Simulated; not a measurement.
**Where V_O (site 1) puts its levels in the gap of SnO2 (P4_2/mnm)**

Charge states of V_O (site 1) in SnO2 (P4_2/mnm), set against the band edges. Model: a cell of 54 host atoms with 1 O taken out.

Main program and level: unnamed code; place-levels on r2SCAN runs: charge-transition levels and formation energies with image-charge correction and potential alignment at the atomic sites; PAW set soft_1.

**What experiment says.**

“Tunable Transparent Conductors Based on SnO2: Theoretical and Experimental Studies of Codoping” (2024, pmc:11656248) quotes from earlier work for SnO2, rutile (undoped SnO2, value from earlier experiment): band gap (band gap of undoped SnO2, quoted experimental value) about 3.6 eV [Literature value quoted in passing in the theory part as a benchmark; sample form …].

Report form: the programs' logs are mostly left out.

## Step 1: Set-up

The cell holds 53 atoms: 18 Sn and 35 O. Cell: a = 10.639 Å, b = 6.728 Å, c = 9.602 Å, α = 90.0°, β = 90.0°, γ = 108.4°. It derives from SnO2 (space group P4_2/mnm). Nearest the centre at fractional (0.667, 0.527, 0.500): Sn21 at 2.06 Å, Sn24 at 2.07 Å, Sn41 at 2.07 Å, O27 at 2.61 Å, O35 at 2.92 Å, O53 at 2.92 Å, O50 at 2.92 Å, O32 at 2.92 Å.

As a file:

```xyz
53
Lattice="9.5155 4.7578 0.0000 -4.7578 4.7578 0.0000 0.0000 0.0000 9.6020" Properties=species:S:1:pos:R:3 pbc="T T T"
Sn   -2.3789    2.3789    1.6003
Sn    2.3789    2.3789    1.6003
Sn    2.3789    7.1366    1.6003
Sn    0.0000    0.0000    0.0000
Sn    0.0000    4.7578    0.0000
Sn    4.7578    4.7578    0.0000
O    -3.8345    3.8345    1.6003
O     0.9233    3.8345    1.6003
O     5.6810    3.8345    1.6003
O    -0.9233    0.9233    1.6003
O    -0.9233    5.6810    1.6003
O     3.8345    5.6810    1.6003
O     1.4556    1.4556    0.0000
O     1.4556    6.2134    0.0000
O     6.2134    6.2134    0.0000
O    -1.4556    3.3022    0.0000
O     3.3022    3.3022    0.0000
O     3.3022    8.0599    0.0000
Sn   -2.3789    2.3789    4.8010
Sn    2.3789    2.3789    4.8010
Sn    2.3789    7.1366    4.8010
Sn    0.0000    0.0000    3.2007
Sn    0.0000    4.7578    3.2007
Sn    4.7578    4.7578    3.2007
O    -3.8345    3.8345    4.8010
O     0.9233    3.8345    4.8010
O     5.6810    3.8345    4.8010
O    -0.9233    0.9233    4.8010
O    -0.9233    5.6810    4.8010
O     1.4556    1.4556    3.2007
O     1.4556    6.2134    3.2007
O     6.2134    6.2134    3.2007
O    -1.4556    3.3022    3.2007
O     3.3022    3.3022    3.2007
O     3.3022    8.0599    3.2007
Sn   -2.3789    2.3789    8.0017
Sn    2.3789    2.3789    8.0017
Sn    2.3789    7.1366    8.0017
Sn    0.0000    0.0000    6.4014
Sn    0.0000    4.7578    6.4014
Sn    4.7578    4.7578    6.4014
O    -3.8345    3.8345    8.0017
O     0.9233    3.8345    8.0017
O     5.6810    3.8345    8.0017
O    -0.9233    0.9233    8.0017
O    -0.9233    5.6810    8.0017
O     3.8345    5.6810    8.0017
O     1.4556    1.4556    6.4014
O     1.4556    6.2134    6.4014
O     6.2134    6.2134    6.4014
O    -1.4556    3.3022    6.4014
O     3.3022    3.3022    6.4014
O     3.3022    8.0599    6.4014
```

Known beforehand: the electronic dielectric constant, (4.60, 4.60, 4.91), and the static one, (13.48, 13.48, 10.42), from a response run on this crystal (DFPT, PBEsol) at that run's own cell.

The cell's shortest repeat is 6.7 Å.

## Step 2: The runs of each charge state

A transition level is the Fermi level at which two charge states cost the same, so each charge needs its own total energy, at its own relaxed structure.

Random displacements of about 0.05 Å break the site symmetry at the start, so that the relaxation can reach a distorted minimum if there is one. Forces are taken at one point at (¼, ¼, ¼). The cell holds 1 electron more than the neutral one, with a uniform background that keeps it neutral on the whole. The electron count is odd, so at least one spin is unpaired; this run locks the moment at 1 μB.

The sampling was tested on the host first: at the k-points planned (1x1x1 shifted 0.25 0.25 0.25) its energy lies -0.001 eV an atom from the dense-mesh value, under the bound of 0.02 eV set for this test; that bounds the host's error, not the defect's.

One state's input; the others differ in charge, spin, start and seed, and in occupations where the table says so.

Contents of qm1_M1.relax/input.yaml:

```yaml
crystal:
  lattice:
    - [9.51550307, 4.75775154, 0.0]
    - [-4.75775154, 4.75775154, 0.0]
    - [0.0, 0.0, 3.20068146]
  atoms:
    - { symbol: Sn, position: [0.0, 0.5, 0.5] }
    - { symbol: Sn, position: [0.33333333, 0.16666667, 0.5] }
    - { symbol: Sn, position: [0.66666667, 0.83333333, 0.5] }
    - { symbol: Sn, position: [0.0, 0.0, 0.0] }
    - { symbol: Sn, position: [0.33333333, 0.66666667, 0.0] }
    - { symbol: Sn, position: [0.66666667, 0.33333333, 0.0] }
    - { symbol: O, position: [0.0, 0.80594277, 0.5] }
    - { symbol: O, position: [0.33333333, 0.47260943, 0.5] }
    - { symbol: O, position: [0.66666667, 0.1392761, 0.5] }
    - { symbol: O, position: [0.0, 0.19405723, 0.5] }
    - { symbol: O, position: [0.33333333, 0.8607239, 0.5] }
    - { symbol: O, position: [0.66666667, 0.52739057, 0.5] }
    - { symbol: O, position: [0.20396184, 0.10198092, 0.0] }
    - { symbol: O, position: [0.53729518, 0.76864759, 0.0] }
    - { symbol: O, position: [0.87062851, 0.43531426, 0.0] }
    - { symbol: O, position: [0.12937149, 0.56468574, 0.0] }
    - { symbol: O, position: [0.46270482, 0.23135241, 0.0] }
    - { symbol: O, position: [0.79603816, 0.89801908, 0.0] }
  supercell: [1, 1, 3]
  defects: [{ vacancy: 29 }]
total_charge: -1
basis:
  ecutwfc: 500
  xc_grid: 2
hamiltonian:
  xc: r2scan
  pseudopotentials: { kind: paw, paw: { folder: soft_1 } }
kpoints:
  mp_grid: { grid: [1, 1, 1], shift: [0.25, 0.25, 0.25] }
magnetization:
  spin_polarized: true
  initial_magnetization: 1
  spin_locking: { lock_magnetization: hard }
scf:
  occupations: { method: fixed }
  max_iter: 100
output:
  forces: true
  charged_corrections: { epsilon: [4.6, 4.6, 4.91], static_epsilon: [13.48, 13.48, 10.42] }
relax:
  f_tol: 0.02
  max_steps: 80
  random_displacement: { amplitude: 0.05, seed: 1025 }
checkpoint:
  write: "../qm1_M1.relax.run"
  compress: false
  write_wavefunctions: true
  write_every: 100000
```

Command:

```console
$ dft run input.yaml --threads 4 --pin off --max-ram 15073MiB --backend cpu --events-out ev --progress --plain --runs-dir out
```

Defect states can disperse in a cell of this size, so the energy is taken again at a 2×2×2 shifted mesh, on the relaxed structure.

The run of this state that the levels use, under r2SCAN:

Contents of qm1_M1.point/input.yaml:

```yaml
crystal:
  checkpoint: "../qm1_M1.relax.run"
  host: checkpoint
total_charge: -1
basis:
  ecutwfc: 500
  xc_grid: 2
hamiltonian:
  xc: r2scan
  pseudopotentials: { kind: paw, paw: { folder: soft_1 } }
kpoints:
  mp_grid: { grid: [2, 2, 2], shift: [0.5, 0.5, 0.5] }
magnetization:
  spin_polarized: true
  initial_magnetization: 1
  spin_locking: { lock_magnetization: hard }
scf:
  occupations: { method: fermi_dirac, width: 0.01 }
  max_iter: 100
output:
  forces: true
  eigenvalues: true
  charged_corrections:
    epsilon: [4.6, 4.6, 4.91]
    static_epsilon: [13.48, 13.48, 10.42]
    defect_position: [0.666667, 0.527391, 0.5]
  eigenstates: { localisation: true }
  populations: true
  efg: {}
  band_densities: [{ bands: [v1, v1] }, { bands: [c1, c1] }]
  write_density: true
  write_potential: true
  volumetric_format: npy
checkpoint:
  read: "../qm1_M1.relax.run"
  write: "../qm1_M1.point.run"
  compress: false
  write_wavefunctions: false
  write_every: 100000
```

Relaxations under r2SCAN at one point at (¼, ¼, ¼); times on 4 threads of Arm Neoverse V2, shared host:

| charge | moment (μB) | occupations | outcome | steps | largest displacement against the far atoms (Å) | time |
| --- | --- | --- | --- | --- | --- | --- |
| −1 | 1 | fixed | converged | 9 | 0.20 | 5.5 min |
| 0 | 0 | fixed | converged | 6 | 0.07 | 1.7 min |
| +1 | 1 | fixed | converged | 4 | 0.10 | 2.6 min |
| +2 | 0 | fixed | converged | 5 | 0.25 | 81 s |

Single points under r2SCAN at a 2×2×2 shifted mesh; times on 4 threads of Arm Neoverse V2, shared host:

| charge | moment (μB) | occupations | outcome | time |
| --- | --- | --- | --- | --- |
| −1 | 1 | fermi-dirac | converged | 3.8 min |
| 0 | 0 | fermi-dirac | converged | 89 s |
| +1 | 1 | fermi-dirac | converged | 3 min |
| +2 | 0 | fermi-dirac | converged | 79 s |

Distances (Å) from the ideal centre to the nearest atoms after relaxation with r2SCAN:

| charge | moment (μB) | 1. | 2. | 3. | 4. | 5. | 6. |
| --- | --- | --- | --- | --- | --- | --- | --- |
| −1 | 1 | Sn 1.87 | Sn 2.02 | Sn 2.02 | O 2.76 | O 2.89 | O 2.92 |
| 0 | 0 | Sn 1.99 | Sn 2.00 | Sn 2.01 | O 2.66 | O 2.88 | O 2.89 |
| +1 | 1 | Sn 2.11 | Sn 2.13 | Sn 2.17 | O 2.53 | O 2.85 | O 2.86 |
| +2 | 0 | Sn 2.26 | Sn 2.26 | Sn 2.31 | O 2.40 | O 2.82 | O 2.82 |

## Step 3: Placing the levels, r2SCAN

A charged cell interacts with its images and the background, and its potential has another zero than the host's. place-levels removes the first by a point-charge model, screened by the static dielectric constant since the ions have relaxed around the charge, and the second by comparing potentials at atoms far from the defect.

The host is a run of the defect-free crystal in the same cutoffs, grids and k-points, so that basis and sampling errors cancel in part in the differences. Its band edges come from a run of the primitive cell that searches the zone for them. The host is run in a cell of 18 atoms on a matching mesh. Chemical potentials are energies per atom of O (O2 molecule), run with the same functional and cutoff.

Contents of levels.point.yaml:

```yaml
host:
  run: host.point.run
  levels_from: { run: edges.point.run }
states: [qm1_M1.point.run, q0.point.run, qp1_M1.point.run, qp2.point.run]
geometry_from:
  qm1_M1.point.run: qm1_M1.relax.run
  q0.point.run: q0.relax.run
  qp1_M1.point.run: qp1_M1.relax.run
  qp2.point.run: qp2.relax.run
  host.point.run: host.relax.run
chemical_potentials:
  O:
    energy: -565.989614
    dataset: <sha256 of the dataset>
epsilon: [4.6, 4.6, 4.91]
static_epsilon: [13.48, 13.48, 10.42]
vertical:
  - { from: qm1_M1.point.run, to: qm1_M1.point_neutral.run }
  - { from: qp1_M1.point.run, to: qp1_M1.point_neutral.run }
  - { from: qp2.point.run, to: qp2.point_neutral.run }
```

Command:

```console
$ dft place-levels levels.point.yaml -- --threads 4 --pin off --max-ram 15073MiB
```

The job ended after 0.41 s (4 threads of Arm Neoverse V2, shared host).

Levels between the charges placed, in eV above the valence top:

|  | gap (eV) | (+2/+1) | (+1/0) | (0/−1) |
| --- | --- | --- | --- | --- |
| r2SCAN | 1.80 | 1.40 | 1.51 | 2.03 |

Corrections by state:

| charge | moment (μB) | image terms and alignment (eV) | band filling (eV) | ε used | over the lowest of its charge, as the program ranks them, band filling apart (eV) |
| --- | --- | --- | --- | --- | --- |
| +2 | 0.0 | 0.366 | - | principal values (10.42, 13.48, 13.48) | 0.000 |
| +1 | 1.0 | 0.043 | - | principal values (10.42, 13.48, 13.48) | 0.000 |
| 0 | 0.0 | 0.000 | - | - | 0.000 |
| −1 | 1.0 | 0.211 | -1.302 | principal values (10.42, 13.48, 13.48) | 0.000 |

The charged structures listed were also run neutral, and place-levels reads from each pair, by the potential or the spins, how wide the charge is by which they differ; that can be the carrier of either run.

| charge | rms radius (Å) | spread where it is widest against the cell (Å) | wide from (Å) | reading |
| --- | --- | --- | --- | --- |
| +2 | 3.3 | 1.72 | 1.11 | wide |
| +1 | 2.8 | 1.54 | 1.11 | wide |
| −1 | 3.3 | 1.96 | 1.11 | wide |

The neutral runs of these pairs need not share the spin of the lowest neutral state, and very wide values only mean spread over the cell.

From the program's caveats on the states, each cut to its opening words:

- charge +2: it parts from the run at its places by a charge that spreads by about 1.7 Å along one vector (1.1 Å or more is wide), by its potential at epsilon [4.6, 4.6, [...]
- charge +2: the far atoms show a dipole or second moment of the defect's charge, for which the correction takes or leaves out 0.437 eV: further moments aren't read, and [...]
- charge +2: its displacements don't fall off away from the defect: farther atoms stand 0.04 Å off the host's places
- charge +1 (1 μB): it parts from the run at its places by a charge that spreads by about 1.5 Å along one vector (1.1 Å or more is wide), by its potential at epsilon [4.6, 4.6, [...]
- charge +1 (1 μB): the far atoms show a dipole or second moment of the defect's charge, for which the correction takes or leaves out 0.065 eV: further moments aren't read, and [...]
- charge +1 (1 μB): its displacements don't fall off away from the defect: farther atoms stand 0.017 Å off the host's places
- charge +1 (1 μB), −1 (1 μB): flagged: stability check not made
- charge −1 (1 μB): it parts from the run at its places by a charge that spreads by about 2 Å along one vector (1.1 Å or more is wide), by its potential at epsilon [4.6, 4.6, [...]
- charge −1 (1 μB): a band-filling correction moves a carrier to the host's band edge, which changes its energy by -1.302 eV
- charge −1 (1 μB): the host's ions (past the first shell or, of a walk that freed a part, those that it held) aren't shown at rest: they stand up to 0.159 Å off their sites, 0.91 [...]

The host's formation energy from the elements is -1.867 eV per atom; it sets how far the chemical potentials can move.

Limit set by the element alone; other compounds of these elements are not counted. Chemical potentials from the elements' reference states: O 0.00 eV, Sn -5.60 eV. Formation energy by charge state (O-rich; gap 1.80 eV):

| charge | at valence top (eV) | at conduction bottom (eV) | correction included (eV) |
| --- | --- | --- | --- |
| +2 | 1.68 | 5.27 | 0.37 |
| +1 | 3.08 | 4.87 | 0.04 |
| 0 | 4.59 | 4.59 | 0.00 |
| −1 | 6.62 | 4.82 | -1.09 |

```
Fermi level (eV)  lowest formation energy (eV)
            0.00                          1.68
            0.16                          2.01
            0.33                          2.33
            0.49                          2.66
            0.65                          2.99
            0.82                          3.31
            0.98                          3.64
            1.14                          3.97
            1.31                          4.29
            1.47                          4.55
            1.63                          4.59
            1.80                          4.59
```

Limit set by the element alone; other compounds of these elements are not counted. Chemical potentials from the elements' reference states: Sn 0.00 eV, O -2.80 eV. Formation energies (Sn-rich), with the Fermi level at the valence top and at the conduction bottom (gap 1.80 eV):

| charge | at valence top (eV) | at conduction bottom (eV) | correction included (eV) |
| --- | --- | --- | --- |
| +2 | -1.12 | 2.47 | 0.37 |
| +1 | 0.28 | 2.07 | 0.04 |
| 0 | 1.79 | 1.79 | 0.00 |
| −1 | 3.82 | 2.02 | -1.09 |

Fermi level (eV), lowest formation energy (eV) and a bar from the least value:
```
     0.00      -1.12 
     0.16      -0.79 ###
     0.33      -0.47 #######
     0.49      -0.14 ##########
     0.65       0.19 #############
     0.82       0.51 #################
     0.98       0.84 ####################
     1.14       1.17 ########################
     1.31       1.49 ###########################
     1.47       1.75 ##############################
     1.63       1.79 ##############################
     1.80       1.79 ##############################
```

## Step 4: Effect of the sampling

The relaxations' own energies give the levels at their sampling, for comparison.

Contents of levels.relax_mesh.yaml:

```yaml
host:
  run: host.relax.run
  levels_from: { run: edges.relax.run }
states: [qm1_M1.relax.run, q0.relax.run, qp1_M1.relax.run, qp2.relax.run]
chemical_potentials:
  O:
    energy: -565.989614
    dataset: <sha256 of the dataset>
```

Command:

```console
$ dft place-levels levels.relax_mesh.yaml -- --threads 4 --pin off --max-ram 15073MiB
```

The job ended after 0.12 s (4 threads).

Levels between neighbouring charges, in eV above the valence top:

|  | gap (eV) | (+2/+1) | (+1/0) | (0/−1) |
| --- | --- | --- | --- | --- |
| one point at (¼, ¼, ¼) | 1.80 | 1.43 | 1.54 | 1.99 |
| a 2×2×2 shifted mesh | 1.80 | 1.40 | 1.51 | 2.03 |

Going from one point at (¼, ¼, ¼) to a 2×2×2 shifted mesh moves the levels that carry no band-filling term by up to 0.03 eV and formation energies against the elements by up to 0.06 eV; band-filling terms, which differ between samplings, are in these energies.

## Step 5: Outcome

| Item | Value |
| --- | --- |
| gap of the host | 1.80 eV (r2SCAN) |
| level (plus 2/plus 1) | 1.40 eV above the valence top |
| level (plus 1/0) | 1.51 eV above the valence top |
| level (0/minus 1) | 2.03 eV above the valence top, past the conduction bottom (3.33 eV above the valence top without the band-filling term) |
| lowest of the charges placed, just above the valence top (0.02 eV) | +2 |
| lowest of the charges placed, just below the conduction bottom (0.02 eV) | 0 |
| lowest formation energy at mid-gap of the charges run, O-rich | 3.48 eV |
| lowest formation energy at mid-gap of the charges run, Sn-rich | 0.68 eV |

**Reading.** Of the charges placed (−1, 0, +1 and +2), the lowest changes at 1.40 eV (+2/+1) and 1.51 eV (+1/0) above the valence top, in a gap of 1.80 eV. Charges above +2 were not placed, so these runs say nothing of levels that involve them. States placed: +2 at 0 μB; +1 at 1 μB; 0 at 0 μB; −1 at 1 μB. Other spin states or structures, where not listed, weren't placed. The program finds carriers beyond a band edge of the host and adds a band-filling term at charge −1 (-1.30 eV); steps to such a charge show no bound level, and a defect level inside a band would be read the same way. Going from one point at (¼, ¼, ¼) to a 2×2×2 shifted mesh moves the levels that carry no band-filling term by up to 0.03 eV and formation energies against the elements by up to 0.06 eV; band-filling terms, which differ between samplings, are in these energies. Limits: the images are only 6.7 Å apart; r2SCAN makes the gap too small and tends to spread out bound carriers; where a gas molecule sets a chemical potential or the host's formation energy, its binding is uncorrected; spin–orbit coupling, which can matter with heavy atoms, is left out; force components of up to 0.24 eV/Å remain in a run at the final settings.

Calculation against experiment:

| quantity | measured | r2SCAN |
| --- | --- | --- |
| band gap (least gap of the host) (eV) | 3.6 | 1.80 (-1.80 eV) |

Measured values from pmc:11656248 (2024).

How well it matches: The band gap is off by -1.80 eV. Local and semilocal functionals usually give gaps below the measured ones. Spin-orbit coupling, left out here, can change the gap with such heavy elements. Zero-point and thermal motion shift the measured gap.

[Logs are printed without paths, hosts, clocks, repeated set-up lines and the standing remarks that a program may print on its own settings, such as how far it seeks lower states.]

[Hosts, paths, dates, database ids (printed as entryN), source tags and the programs' standing remarks are cut or masked in the printed files.]

[Where a table of states has a column of steps, it counts the stored structures, which are thinned; the runs took as many ionic steps or more.]

[A defect's name tells the site on which it was built; relaxed atoms can leave that site.]

[For some hosts the program warned that the k-mesh of the response run may be too coarse for force constants and the static dielectric constant; such warnings are not shown here.]
